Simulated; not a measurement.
# Where Li_Si puts its levels in the gap of SiC (P6_3mc), part 2 of 2

Charge states of Li_Si in SiC (P6_3mc), set against the band edges. Model: a cell of 108 host atoms with 1 Si taken out and 1 Li put in.

Place-levels on r2SCAN runs: charge-transition levels and formation energies with image-charge correction and potential alignment at the atomic sites; PAW set soft_1.

So far: The structure; The runs of each charge state; Placing the levels, r2SCAN.

## 3. Placing the levels, r2SCAN (continued)

Levels between the charges placed, in eV above the valence top:

|  | gap (eV) | (+1/0) | (0/−1) | (−1/−2) |
| --- | --- | --- | --- | --- |
| r2SCAN | 2.37 | -0.02 | 0.80 | 1.31 |

Corrections by state:

| charge | moment (μB) | image terms and alignment (eV) | band filling (eV) | ε used | over the lowest of its charge, as the program ranks them, band filling apart (eV) |
| --- | --- | --- | --- | --- | --- |
| +1 | 2.0 | 0.008 | - | principal values (10.43, 10.43, 10.95) | 0.000 |
| 0 | 3.0 | 0.000 | - | - | 0.000 |
| −1 | 2.0 | 0.291 | - | principal values (10.43, 10.43, 10.95) | 0.000 |
| −2 | 1.0 | 0.886 | - | principal values (10.43, 10.43, 10.95) | 0.000 |
| +1 | 0.0 | -0.030 | - | principal values (10.43, 10.43, 10.95) | 0.356 |
| 0 | 1.0 | 0.000 | - | - | 0.067 |
| −1 | 0.0 | 0.342 | - | principal values (10.43, 10.43, 10.95) | 0.320 |

The charged structures listed were also run neutral, and place-levels reads from each pair, by the potential or the spins, how wide the charge is by which they differ; that can be the carrier of either run.

| charge | rms radius (Å) | spread where it is widest against the cell (Å) | wide from (Å) | reading |
| --- | --- | --- | --- | --- |
| +1 | 2.6 | 1.41 | 1.39 | wide |
| −1 | 2.6 | 1.58 | 1.39 | wide |
| −2 | 2.9 | 1.66 | 1.39 | wide |

The neutral runs of these pairs need not share the spin of the lowest neutral state, and very wide values only mean spread over the cell.

From the program's caveats on the states, each cut to its opening words:

- charge +1 (2 μB): it parts from the run at its places by a charge that spreads by about 1.4 Å along one vector (1.4 Å or more is wide), by its potential at epsilon [7.09, 7.09, [...]
- charge +1 (2 μB), 0 (3 μB), −1 (2 μB), −2 (1 μB), 0 (1 μB): flagged: stability check not made
- charge −1 (2 μB): it parts from the run at its places by a charge that spreads by about 1.6 Å along one vector (1.4 Å or more is wide), by its potential at epsilon [7.09, 7.09, [...]
- charge −1 (2 μB): the host's ions (past the first shell or, of a walk that freed a part, those that it held) aren't shown at rest: they stand up to 0.035 Å off their sites, 0.65 [...]
- charge −1 (2 μB): its sublattices stand up to 0.0086 Å off the host's, which by the two runs' forces adds about +0.01 eV to its energy against the host's, and moves the band [...]
- charge −2 (1 μB): it parts from the run at its places by a charge that spreads by about 1.7 Å along one vector (1.4 Å or more is wide), by its potential at epsilon [7.09, 7.09, [...]
- charge +1: it parts from the run at its places by a charge that spreads by about 2.8 Å along one vector (1.4 Å or more is wide), by its potential at epsilon [7.09, 7.09, [...]
- charge +1: the host's ions (past the first shell or, of a walk that freed a part, those that it held) aren't shown at rest: they stand up to 0.041 Å off their sites, 0.68 [...]
- charge −1: the host's ions (past the first shell or, of a walk that freed a part, those that it held) aren't shown at rest: they stand up to 0.046 Å off their sites, 0.69 [...]

Chemical potentials of the elements' reference phases, run alike. Formation energies (elemental references), with the Fermi level at the valence top and at the conduction bottom (gap 2.37 eV):

| charge | at valence top (eV) | at conduction bottom (eV) | correction included (eV) |
| --- | --- | --- | --- |
| +1 | 5.50 | 7.87 | 0.01 |
| 0 | 5.48 | 5.48 | 0.00 |
| −1 | 6.28 | 3.91 | 0.29 |
| −2 | 7.58 | 2.85 | 0.89 |

(Fermi level (eV), lowest formation energy (eV)): (0.00, 5.48), (0.22, 5.48), (0.43, 5.48), (0.65, 5.48), (0.86, 5.42), (1.08, 5.20), (1.29, 4.98), (1.51, 4.57), (1.72, 4.14), (1.94, 3.71), (2.15, 3.28), (2.37, 2.85)

## 4. The same at the relaxations' own k-points

The relaxations' own energies give the levels at their sampling, for comparison.

levels.relax_mesh.yaml

```yaml
host:
  run: host.relax.run
states: [qm2_M1.relax.run, qm1.relax.run, qm1_M2.relax.run, q0_M1.relax.run, q0_M3.relax.run, qp1.relax.run, qp1_M2.relax.run]
chemical_potentials:
  Si:
    energy: -639.06578
    dataset: <sha256 of the dataset>
  Li:
    energy: -205.132397
    dataset: <sha256 of the dataset>
```

Run with:

```bash
> dft place-levels levels.relax_mesh.yaml -- --threads 4 --pin off --max-ram 15073MiB
```

Output:

```text
(+1/0) 0.050 eV above the valence edge, 2.328 eV under the conduction edge
(0/-1) 0.587 eV above the valence edge, 1.791 eV under the conduction edge
(-1/-2) 1.262 eV above the valence edge, 1.117 eV under the conduction edge
formation energy of charge +1: +5.787 eV with the Fermi level at the valence edge
formation energy of charge 0: +5.837 eV with the Fermi level at the valence edge
formation energy of charge -1: +6.424 eV with the Fermi level at the valence edge
formation energy of charge -2: +7.685 eV with the Fermi level at the valence edge
  edges by r2scan, gap 2.378 eV; the host is sampled to repeats of 16.00 Å
[... the lines on each state left out ...]
```

The job ended after 0.32 s (4 threads of Arm Neoverse V1, shared host).

Levels between neighbouring charges, in eV above the valence top:

|  | gap (eV) | (+1/0) | (0/−1) | (−1/−2) |
| --- | --- | --- | --- | --- |
| one point at (¼, ¼, ¼) | 2.38 | 0.05 | 0.59 | 1.26 |
| a 2×2×2 shifted mesh | 2.37 | -0.02 | 0.80 | 1.31 |

Going from one point at (¼, ¼, ¼) to a 2×2×2 shifted mesh moves the levels that carry no band-filling term by up to 0.21 eV and formation energies against the elements by up to 0.36 eV.

## 5. Outcome

| Quantity | Value |
| --- | --- |
| gap of the host | 2.37 eV (r2SCAN) |
| level (plus 1/0) | 0.02 eV below the valence top |
| level (0/minus 1) | 0.80 eV above the valence top |
| level (minus 1/minus 2) | 1.31 eV above the valence top |
| lowest of the charges placed, just above the valence top (0.02 eV) | 0 |
| lowest of the charges placed, just below the conduction bottom (0.02 eV) | −2 |
| lowest formation energy at mid-gap of the charges run, elemental references | 5.09 eV |

**Reading.** Of the charges placed (−2, −1, 0 and +1), the lowest changes at 0.80 eV (0/−1) and 1.31 eV (−1/−2) above the valence top, in a gap of 2.37 eV. (+1/0) lies 0.02 eV from a band edge, less than the doubt on such levels. Charges below −2 were not placed, so these runs say nothing of levels that involve them. States placed: +1 at 2 μB and 0 μB; 0 at 3 μB and 1 μB; −1 at 2 μB and 0 μB; −2 at 1 μB. Other spin states or structures, where not listed, weren't placed. Li is taken at its element; compounds, which aren't counted here, bound the chemical potentials and would shift these formation energies. Going from one point at (¼, ¼, ¼) to a 2×2×2 shifted mesh moves the levels that carry no band-filling term by up to 0.21 eV and formation energies against the elements by up to 0.36 eV. Keep in mind: r2SCAN makes the gap too small and tends to spread out bound carriers; force components of up to 0.54 eV/Å remain in a run at the final settings.

Calculation against experiment:

| quantity | measured | r2SCAN |
| --- | --- | --- |
| band gap (least gap of the host) (eV) | 3.03 | 2.37 (-0.66 eV) |

Measured values from arxiv:1806.04908 (2018).

Verdict: The band gap is off by -0.66 eV: a clear miss. Local and semilocal functionals usually give gaps below the measured ones. Zero-point and thermal motion shift the measured gap.

[Logs are printed without paths, hosts, clocks, repeated set-up lines and the standing remarks that a program may print on its own settings, such as how far it seeks lower states.]

[Hosts, paths, dates, database ids (printed as entryN), source tags and the programs' standing remarks are cut or masked in the printed files.]

[Where a table of states has a column of steps, it counts the stored structures, which are thinned; the runs took as many ionic steps or more.]

[A defect's name tells the site on which it was built; relaxed atoms can leave that site.]

[For some hosts the program warned that the k-mesh of the response run may be too coarse for force constants and the static dielectric constant; such warnings are not shown here.]
